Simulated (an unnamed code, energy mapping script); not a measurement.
**Spin model of TiClO from collinear orders**

Aim: the exchange couplings of TiClO from the energies of a few collinear orders, and the ordering temperature that they give.

Method: PBE with U on Ti d by linear response, ortho-atomic projectors; plane waves, U on orthogonalised atomic orbitals unless named otherwise, collinear spin, no spin–orbit coupling, in the unnamed code.

The database entry behind the starting cell differs from later determinations by our own check (old inner coordinates), so it need not match the best structure at ambient conditions.

**1. The starting structure**

Symmetry: Pmmn, No. 59, orthorhombic system. The conventional cell has a = 3.380 Å, b = 3.790 Å, c = 8.030 Å, α = 90.00°, β = 90.00°, γ = 90.00°. Nearest to Ti lie 4 O at 1.95 to 2.26 Å and 2 Cl at 2.32 Å. Cl has 2 Ti at 2.32 Å nearest. Nearest to O lie 4 Ti at 1.95 to 2.26 Å. Farther neighbours and most contacts between anions are not listed.

With a computed U no number in the result is fitted to experiment, though U carries the errors of its own one-shot run.

**2. U by linear response**

A small shift of the shell's potential moves charge, once with all else frozen (χ₀) and once with the crystal screening it (χ); U is the difference of their inverses, taken as matrices. The response is summed over a mesh of wavevectors, so that a shifted site feels less of its own images.

The input, input.yaml:

```yaml
crystal:
  lattice:
    - [3.38, 0.0, 0.0]
    - [0.0, 3.79, 0.0]
    - [0.0, 0.0, 8.03]
  atoms:
    - { symbol: Ti, position: [0.0, 0.5, 0.122], spin: 1.0 }
    - { symbol: Ti, position: [0.5, 0.0, 0.878], spin: -1.0 }
    - { symbol: Cl, position: [0.5, 0.5, 0.32] }
    - { symbol: Cl, position: [0.0, 0.0, 0.68] }
    - { symbol: O, position: [0.5, 0.5, 0.935] }
    - { symbol: O, position: [0.0, 0.0, 0.065] }
magnetization:
  spin_polarized: true
kpoints:
  mp_grid: { grid: [8, 8, 4] }
hamiltonian:
  xc: pbe
  hubbard:
    sites: [{ species: Ti, l: d, u_eff: linear-response }]
    projectors: ortho-atomic
    lr: { qmesh: [2, 2, 1], qmesh_shift: [0.5, 0.5, 0.5] }
scf:
  occupations: { method: fermi_dirac, width: 0.05 }
output:
  eigenvalues: true
```

Launch:

```
> dft run input.yaml --threads 4 --pin off --max-ram 14336MiB --backend cpu --events-out ev --progress --plain --runs-dir out
```

Numbers of over 12 decimals in the logs are rounded to 6 here.

The log of the run:

```text
Engine: dft, aarch64-unknown-linux-gnu
Pseudopotentials: kind: paw
Pseudopotential: Ti, paw, valence charge 12, recommended cutoff 420 eV (normal), Ti.paw
Pseudopotential: Cl, paw, valence charge 7, recommended cutoff 420 eV (normal), Cl.paw
Pseudopotential: O, paw, valence charge 6, recommended cutoff 420 eV (normal), O.paw
Functional definition: PBE
  parameter kappa = 0.804
  parameter beta = 0.066725
  exchange = pbe_x(kappa = kappa, mu = beta*pi^2/3)
  correlation = pbe_c(beta = beta)
davidson cushion auto → on  (block headroom 7 < Hubbard manifold empty extent 8; pin scf.eigensolver.cushion to override)
LR-U cycle 1: input U_eff = [0.000, 0.000] eV
Crystal: 6 atoms, lattice volume = 102.866 Å³
Basis set: ecut = 420 eV, 2029 PW (Γ)
Bands: 32, of which v1, the nominal top of the filled ones, is band 25 counted from 1 (24 counted from 0)
Symmetry: 4 space group operations
Space group: Pmm2 (ITA 25), of the structure as read, at distance tolerance 4.7e-5 Å
Magnetic group: BNS 59.408 (UNI 506), of the structure as read, at distance tolerance 4.7e-5 Å
k-points: 75 of 256 (time reversal used)
Non-local potential: Ti, projectors of the file, l = 0: 3, l = 1: 2, l = 2: 3, l = 3: 1
Non-local potential: Cl, projectors of the file, l = 0: 2, l = 1: 2, l = 2: 2
Non-local potential: O, projectors of the file, l = 0: 2, l = 1: 2, l = 2: 1
PAW form: soft (Blöchl's): semilocal exchange-correlation on the pseudo side does not see the compensation charge
PAW one-centre angular grid: Ti, 590 points (default); XC on 64 Gauss nodes
PAW one-centre angular grid: Cl, 110 points (default); XC on 64 Gauss nodes
PAW one-centre angular grid: O, 110 points (default); XC on 64 Gauss nodes
Initial density: superposition of atomic densities (chi_scale 0.1, normalization cell, long waves kept (reshape's long-wave potential 0.46 eV rms))
Starting moments: Σ|m| = 2 μB on 2 of 6 sites
Starting magnetic order: antiferromagnet; an inversion exchanges its spin sublattices: spin-degenerate at every k-point
Initial wavefunctions: pseudopotential atomic-orbital guess
Functional: x = pbe(κ = 0.804, μ = 0.219515), c = pbe(β = 0.066725)
SCF iter   1: F=—  HF=-8308.665712 eV  |F-HF|=—  |Δ(HF+E_count)|=         —  Δρ=7.82e-2 (↑7.82e-2 ↓7.82e-2)  dr2=8.27e1  dr2_m=8.31e-2  M=0.000 μB ∫|m|=2.429 μB  β_m=1.00  ethr=1.00e-1  ⟨swp⟩=3.0  Hψ=14359  notcnv=0
preconditioner: auto → Kerker (q_TF=auto, 2.419 Å⁻¹)  [metal: Δε(μ)=0.010 eV  Ē_g=7.858 eV  σ=0.050 eV  W_gap=0.05  n_scr=22 (ndim 8)  ℏωp=21.3 eV  f_vac=0.078  D(μ)=9.94/eV (n_scr^D=138)]
spin=Collinear: Kerker preconditioning applied to the charge; magnetization (m = ρ↑ − ρ↓) channel mixes plain (no charge-response kernel on spin).
SCF iter   2: F=—  HF=-8303.342914 eV  |F-HF|=—  |Δ(HF+E_count)|=    5.32e0  Δρ=2.29e-2 (↑2.29e-2 ↓2.29e-2)  dr2=8.90e0  dr2_m=5.86e-2  M=0.000 μB ∫|m|=2.039 μB  β_m=0.30  ethr=1.00e-1  ⟨swp⟩=2.0  Hψ=10650  notcnv=0
SCF iter   3: F=—  HF=-8302.783987 eV  |F-HF|=—  |Δ(HF+E_count)|=   5.59e-1  Δρ=1.62e-2 (↑1.62e-2 ↓1.62e-2)  dr2=5.06e0  dr2_m=4.31e-2  M=-0.000 μB ∫|m|=2.003 μB  β_m=0.30  ethr=1.78e-2  ⟨swp⟩=3.0  Hψ=10954  notcnv=0
SCF iter   4: F=—  HF=-8302.091791 eV  |F-HF|=—  |Δ(HF+E_count)|=   6.92e-1  Δρ=1.11e-2 (↑1.11e-2 ↓1.11e-2)  dr2=1.47e0  dr2_m=3.11e-2  M=0.005 μB ∫|m|=1.974 μB  β_m=0.30  ethr=1.01e-2  ⟨swp⟩=2.8  Hψ=10865  notcnv=0  defer=2
SCF iter   5: F=—  HF=-8301.761924 eV  |F-HF|=—  |Δ(HF+E_count)|=   3.30e-1  Δρ=8.52e-3 (↑8.52e-3 ↓8.19e-3)  dr2=4.09e-1  dr2_m=2.02e-2  M=-0.018 μB ∫|m|=1.960 μB  β_m=0.30  ethr=2.94e-3  ⟨swp⟩=3.0  Hψ=11555  notcnv=0  defer=1
SCF iter   6: F=—  HF=-8301.706944 eV  |F-HF|=—  |Δ(HF+E_count)|=   5.50e-2  Δρ=6.86e-3 (↑6.40e-3 ↓6.86e-3)  dr2=1.77e-1  dr2_m=1.23e-2  M=0.039 μB ∫|m|=1.968 μB  β_m=0.30  ethr=8.18e-4  ⟨swp⟩=2.8  Hψ=10870  notcnv=0  defer=8
[...]
LR-U reference ψ shed before the perturbed-orbit SCFs — 0.14 GiB of wavefunction and exchange-operator storage released
NSCF: frozen V_eff on 75 k-points
NSCF: frozen V_eff on 384 k-points
DFPT response loops at q = (0.25, 0.25, -0.5) (fractional): preconditioner auto → Kerker (q_TF=auto, 2.419 Å⁻¹) (partly filled bands, converged f_vac=0.129); β = 1.00, the filter's whole step (`scf.mixing.beta` (0.30) is not read by the response loops under this deck's `scf.mixing.preconditioner`; to damp them name `kerker` or `kerker_dos`, under which they read `scf.mixing.beta`, and type it under 1.00, their step now; both keys bind the ground state too); Broyden in place of MSR1
LR-U cycle 1: largest |computed − input| of the U and V asked for = 5.3980 eV
LR-U result after 1 cycle(s), on the 2×2×1 q mesh at shift [0.5, 0.5, 0.5]:
  orbit [0]: n₀ = 2.5425, χ₀ = -1.9742 eV⁻¹, χ = -0.1697 eV⁻¹, U = 5.398 eV, projected Ū = 5.398 eV over the magnetic orbit of site 0 (written back: yes)
  orbit [1]: n₀ = 2.5425, χ₀ = -1.9742 eV⁻¹, χ = -0.1697 eV⁻¹, U = 5.398 eV, projected Ū = 5.398 eV over the magnetic orbit of site 0 (written back: yes)
  q = [0.2500, 0.2500, -0.5000], weight 1.0000: sites [0] shifted on 192 pairs of k-points with 32 bands, 10 passes, the loops' stops and last bands leave some 1.2e-4 eV⁻¹ in χ
[...]
spin=Collinear: Kerker preconditioning applied to the charge; magnetization (m = ρ↑ − ρ↓) channel mixes plain (no charge-response kernel on spin).
[...]
spin-set hold released at iteration 8 (site moments contracting): the magnetisation degrees of freedom join the quasi-Newton model from the next iteration; the mixer history was flushed
[...]
SCF 2 converged in 19 iterations: F = -8295.211618 eV  dr2 = 7.55e-8
[...]
Symmetry: 2 space group operations
k-points: 102 of 256 (time reversal used)
[...]
Starting moments: Σ|m| = 2 μB on 2 of 6 sites; this step starts from the density that it was given
[...]
spin=Collinear: Resta preconditioning applied to the charge; magnetization (m = ρ↑ − ρ↓) channel mixes plain (no charge-response kernel on spin).
[...]
an SCF along what the orbitals of the run's state read of its open shells (or to have them read: on a GPU, or by another smearing), with 2 of the crystal's symmetry operations given up (102 k-points in place of 75), reached no lower state that the run goes on to. This is no proof of a minimum
SCF converged after 19 iterations
an eigenvalue changed by more than its tolerance at an iteration that met the thresholds in force, so the SCF went on 2 times, its first undamped step at iteration 18: the last check found none over its tolerance
Magnetization: 0.0000 μB (25.0000 up, 25.0000 down)
Absolute magnetization: 2.1450 μB (∫|ρ↑−ρ↓|, with the PAW one-centre terms)
Spin contamination: 1.0055 ħ² per cell (⟨S²⟩ above its minimum at these occupations)
Per-site moments (μB) at R_I (Å): [(0.691495, 0.804166), (-0.691494, 0.804166), (0.000710568, 0.957143), (-0.000710744, 0.957143), (0.025540, 0.804166), (-0.025541, 0.804166)]
Free energy (F): -8295.211618 eV
Harris-Foulkes:  -8295.211618 eV  (|F-HF|=6.96e-8)
Internal energy: -8295.211618 eV  (E = F + TS)
E sigma→0 (E₀):  -8295.211618 eV
Fermi energy:    7.447437 eV
--- Per-component energies (eV) ---
  E_band       = -529.513323
  E_kinetic    = 1223.129354
  E_local      = -5439.775913  (includes V_loc(G=0)·N_el)
  E_nonlocal   = 167.061857
  E_hartree    = 2302.396962
  E_xc         = -559.946578
  E_vxc        = -680.306009  (∫ρ·V_xc dr)
  E_hubbard    = 5.851583  (on-site DFT+U / exact-exchange correction)
  E_vhub       = -0.671023  (the Hubbard potential's part of the band-sum identity)
  E_paw        = -3728.827787  (= ΣΔE_a)
  E_vpaw       = -403.744451  (= ΣTr[D̂ρ^β])
  E_aug_tail   = 0.005462  (compensation charges beyond the density's cutoff)
  E_ewald      = -2265.106559
  E_smearing   = -0.000000  (= −TS)
  E_closure    = -0.000000  (closes the sum)
  Σ components = -8295.211618   (vs F -8295.211618, Δ=0.00e0)
--- Band table (eV; the first three rows and the last of 150) ---
  k-point 0 ↑: bands = [... 21 lower, 4.1846, 4.3525, 4.7140, 4.9412, 9.3435, 10.3318, 10.4857, 10.5831, ... 3 higher]
  k-point 1 ↑: bands = [... 21 lower, 4.1151, 4.1754, 4.6977, 4.9890, 9.3436, 10.3316, 10.4726, 10.5798, ... 3 higher]
  k-point 2 ↑: bands = [... 21 lower, 4.1263, 4.1574, 4.6808, 5.0206, 9.3438, 10.3314, 10.4762, 10.5764, ... 3 higher]
  k-point 74 ↓: bands = [... 21 lower, 3.4156, 3.9430, 3.9952, 5.1816, 9.7244, 10.1366, 10.3083, 10.8230, ... 3 higher]
Occupation matrices written to <dir>
```

Elapsed: 2.6 min, on 4 threads of Arm Neoverse V2, shared host; peak memory 2.4 GiB; 10 min of CPU time.

Site by site:

```csv
site,electrons,χ₀ (1/eV),χ (1/eV),U (eV)
Ti1,2.543,-1.974,-0.1697,5.40
Ti2,2.543,-1.974,-0.1697,5.40
```

For Ti1 the on-site elements alone give 1/χ₀ − 1/χ = 5.39 eV, the inverses of the full matrices 5.40 eV, and the program reports 5.40 eV. The state, moments and gap printed next belong to the closing SCF at this U.

The mean over each element's sites is typed into the runs below, where the first set of runs used U = 3 eV on Ti d, ortho-atomic projectors.

**3. Seed run in the crystal's own cell**

A corrected shell can settle in several orbital fillings. One parallel run, with an occupation width a fifth wider than the orders use, therefore is to supply the occupation matrices. All orders start from them.

The input, input.yaml:

```yaml
crystal:
  lattice:
    - [3.38, 0.0, 0.0]
    - [0.0, 3.79, 0.0]
    - [0.0, 0.0, 8.03]
  atoms:
    - { symbol: Ti, position: [0.0, 0.5, 0.122], spin: 1.0 }
    - { symbol: Ti, position: [0.5, 0.0, 0.878], spin: 1.0 }
    - { symbol: Cl, position: [0.5, 0.5, 0.32] }
    - { symbol: Cl, position: [0.0, 0.0, 0.68] }
    - { symbol: O, position: [0.5, 0.5, 0.935] }
    - { symbol: O, position: [0.0, 0.0, 0.065] }
magnetization:
  spin_polarized: true
kpoints:
  mp_grid: { grid: [8, 7, 4] }
hamiltonian:
  xc: pbe
  hubbard:
    sites: [{ species: Ti, l: d, u_eff: 5.4 }]
    projectors: ortho-atomic
scf:
  occupations: { method: fermi_dirac, width: 0.06 }
output:
  eigenvalues: true
```

The log of the run:

```text
[...]
Crystal: 6 atoms, lattice volume = 102.866 Å³
Basis set: ecut = 420 eV, 2029 PW (Γ)
Bands: 32, of which v1, the nominal top of the filled ones, is band 25 counted from 1 (24 counted from 0)
Symmetry: 8 space group operations
[...]
k-points: 60 of 224
[...]
Starting moments: Σ|m| = 2 μB on 2 of 6 sites
[...]
SCF iter   1: F=—  HF=-8296.222049 eV  |F-HF|=—  |Δ(HF+E_count)|=         —  Δρ=5.52e-2 (↑5.52e-2 ↓4.11e-2)  dr2=3.07e1  dr2_m=2.14e-1  M=2.000 μB ∫|m|=3.161 μB  β_m=1.00  ethr=3.10e-3  ⟨swp⟩=6.7  Hψ=16868  notcnv=0
[...]
SCF iter  18: F=-8295.208912 eV  HF=-8295.208912 eV  |F-HF|=2.49e-9  |Δ(HF+E_count)|=   9.04e-9  Δρ=7.17e-7 (↑7.17e-7 ↓6.56e-7)  dr2=2.34e-9  dr2_m=4.47e-11  M=2.000 μB ∫|m|=2.175 μB  ethr=2.96e-11  ⟨swp⟩=1.0  Hψ=10426  notcnv=0
SCF 1 converged in 18 iterations: F = -8295.208912 eV  dr2 = 2.34e-9
[...]
Symmetry: 4 space group operations
k-points: 60 of 224 (time reversal used)
[...]
k-points: 87 of 224
[...]
SCF converged after 18 iterations
[...]
Magnetization: 2.0000 μB (26.0000 up, 24.0000 down)
Absolute magnetization: 2.1535 μB (∫|ρ↑−ρ↓|, with the PAW one-centre terms)
[...]
Per-site moments (μB) at R_I (Å): [(0.692974, 0.804166), (0.692974, 0.804166), (0.00045153, 0.957143), (0.00045153, 0.957143), (-0.020765, 0.804166), (-0.020765, 0.804166)]
Free energy (F): -8295.208912 eV
[...]
Internal energy: -8295.208912 eV  (E = F + TS)
E sigma→0 (E₀):  -8295.208912 eV
Fermi energy:    7.417676 eV
[...]
--- Band table (eV; the first three rows and the last of 120) ---
  k-point 0 ↑: bands = [... 21 lower, 4.1717, 4.3276, 4.7262, 4.7262, 5.0877, 9.1622, 9.9294, 10.5016, ... 3 higher]
  k-point 1 ↑: bands = [... 21 lower, 4.0987, 4.1635, 4.7102, 4.8534, 5.0885, 9.1623, 9.9292, 10.4283, ... 3 higher]
  k-point 2 ↑: bands = [... 21 lower, 4.1305, 4.1440, 4.6936, 4.9187, 5.0913, 9.1625, 9.9290, 10.4107, ... 3 higher]
  k-point 59 ↓: bands = [... 21 lower, 3.4306, 4.0253, 4.0253, 10.1820, 10.1820, 10.7839, 10.7839, 11.5807, ... 3 higher]
Occupation matrices written to <dir>
```

Wall time 44 s (4 threads); peak memory 1.5 GiB.

Read from the output:

| Quantity | Value |
| --- | --- |
| final state | ferromagnetic |
| electrons in the corrected shells | 2.293, 2.293 e |
| largest moment | 0.693 μB |

**4. Parallel start in cell A (6 atoms)**

The parallel order is the zero of energy for this cell and mesh.

input.yaml, the sections that differ from step 3:

```yaml
hamiltonian:
  xc: pbe
  hubbard:
    sites:
      - { species: Ti, l: d, u_eff: 5.4 }
      - { site: 0, l: d, u_eff: 5.4, starting_ns: [{ spin: up, occupation_matrix: ti1_major }, { spin: down, occupation_matrix: ti1_minor }] }
      - { site: 1, l: d, u_eff: 5.4, starting_ns: [{ spin: up, occupation_matrix: ti2_major }, { spin: down, occupation_matrix: ti2_minor }] }
    projectors: ortho-atomic
    occupation_matrices:
      ti1_major:
        matrix:
          - [0.834, 0.0, 0.0, -0.303, 0.0]
          - [0.0, 0.192, 0.0, 0.0, 0.0]
          - [0.0, 0.0, 0.112, 0.0, 0.0]
          - [-0.303, 0.0, 0.0, 0.41, 0.0]
          - [0.0, 0.0, 0.0, 0.0, 0.101]
      ti1_minor:
        matrix:
          - [0.084, 0.0, 0.0, 0.068, 0.0]
          - [0.0, 0.18, 0.0, 0.0, 0.0]
          - [0.0, 0.0, 0.1, 0.0, 0.0]
          - [0.068, 0.0, 0.0, 0.189, 0.0]
          - [0.0, 0.0, 0.0, 0.0, 0.091]
      ti2_major:
        matrix:
          - [0.834, 0.0, 0.0, -0.303, 0.0]
          - [0.0, 0.192, 0.0, 0.0, 0.0]
          - [0.0, 0.0, 0.112, 0.0, 0.0]
          - [-0.303, 0.0, 0.0, 0.41, 0.0]
          - [0.0, 0.0, 0.0, 0.0, 0.101]
      ti2_minor:
        matrix:
          - [0.084, 0.0, 0.0, 0.068, 0.0]
          - [0.0, 0.18, 0.0, 0.0, 0.0]
          - [0.0, 0.0, 0.1, 0.0, 0.0]
          - [0.068, 0.0, 0.0, 0.189, 0.0]
          - [0.0, 0.0, 0.0, 0.0, 0.091]
scf:
  occupations: { method: fermi_dirac, width: 0.05 }
# crystal, magnetization, kpoints, output: as in step 3
```

The log of the run:

```text
[...]
Crystal: 6 atoms, lattice volume = 102.866 Å³
Basis set: ecut = 420 eV, 2029 PW (Γ)
Bands: 32, of which v1, the nominal top of the filled ones, is band 25 counted from 1 (24 counted from 0)
Symmetry: 8 space group operations
[...]
k-points: 60 of 224
[...]
Starting moments: Σ|m| = 2 μB on 2 of 6 sites
[...]
SCF iter   1: F=—  HF=-8298.472258 eV  |F-HF|=—  |Δ(HF+E_count)|=         —  Δρ=5.71e-2 (↑5.71e-2 ↓4.22e-2)  dr2=2.43e1  dr2_m=4.31e-1  M=2.000 μB ∫|m|=2.368 μB  β_m=1.00  ethr=3.10e-3  ⟨swp⟩=6.8  Hψ=16886  notcnv=0
[...]
SCF iter  14: F=-8295.208912 eV  HF=-8295.208912 eV  |F-HF|=6.70e-9  |Δ(HF+E_count)|=   2.80e-7  Δρ=2.59e-6 (↑2.59e-6 ↓1.26e-6)  dr2=5.57e-9  dr2_m=1.94e-9  M=2.000 μB ∫|m|=2.175 μB  ethr=1.29e-10  ⟨swp⟩=3.5  Hψ=9534  notcnv=0
SCF 1 converged in 14 iterations: F = -8295.208912 eV  dr2 = 5.57e-9
[...]
SCF converged after 14 iterations
Magnetization: 2.0000 μB (26.0000 up, 24.0000 down)
Absolute magnetization: 2.1534 μB (∫|ρ↑−ρ↓|, with the PAW one-centre terms)
[...]
Per-site moments (μB) at R_I (Å): [(0.692971, 0.804166), (0.692971, 0.804166), (0.000452694, 0.957143), (0.000452694, 0.957143), (-0.020762, 0.804166), (-0.020762, 0.804166)]
Free energy (F): -8295.208912 eV
[...]
Internal energy: -8295.208912 eV  (E = F + TS)
E sigma→0 (E₀):  -8295.208912 eV
Fermi energy:    7.413036 eV
[...]
--- Specified on-site occupations, and those of the state reported ---
  electrons in the specified blocks: 4.5860 specified, 4.5858 found
  site 1 (l=d) ↑: largest change of an orbital's occupation 0.0005; electrons 1.6490 specified, 1.6497 found; spectral distance 0.0007
[...]
site 0 (l=d) ↓: largest change of an orbital's occupation 0.0004; electrons 0.6440 specified, 0.6432 found; spectral distance 0.0006
[...]
--- Band table (eV; the first three rows and the last of 120) ---
  k-point 0 ↑: bands = [... 21 lower, 4.1717, 4.3276, 4.7261, 4.7262, 5.0877, 9.1621, 9.9294, 10.5016, ... 3 higher]
  k-point 1 ↑: bands = [... 21 lower, 4.0986, 4.1635, 4.7102, 4.8534, 5.0885, 9.1623, 9.9292, 10.4283, ... 3 higher]
  k-point 2 ↑: bands = [... 21 lower, 4.1305, 4.1440, 4.6936, 4.9187, 5.0914, 9.1624, 9.9289, 10.4108, ... 3 higher]
  k-point 59 ↓: bands = [... 21 lower, 3.4306, 4.0253, 4.0253, 10.1820, 10.1820, 10.7839, 10.7839, 11.5807, ... 3 higher]
Occupation matrices written to <dir>
```

It took 8.3 s on 4 threads; peak memory 0.65 GiB; 32 s of CPU time.

Spin moment in the sphere by atom:

```csv
atom,spin moment in the sphere (μB)
Ti1,0.693
Ti2,0.693
Cl3,0.000
Cl4,0.000
O5,-0.021
O6,-0.021
```

The run ends ferromagnetic.

[end of part 1 of 3]

[Logs and program files are shortened in this print: banners, set-up blocks, solver, clock and traceback lines can be left out without a mark of their own.]

[Logs are printed without paths, hosts, clocks, repeated set-up lines and the standing remarks that a program may print on its own settings, such as how far it seeks lower states.]

[Hosts, paths, dates, database ids (printed as entryN), source tags and the programs' standing remarks are cut or masked in the printed files.]

[Where a cell is said to come from a database of computed structures, the database is the Materials Project.]
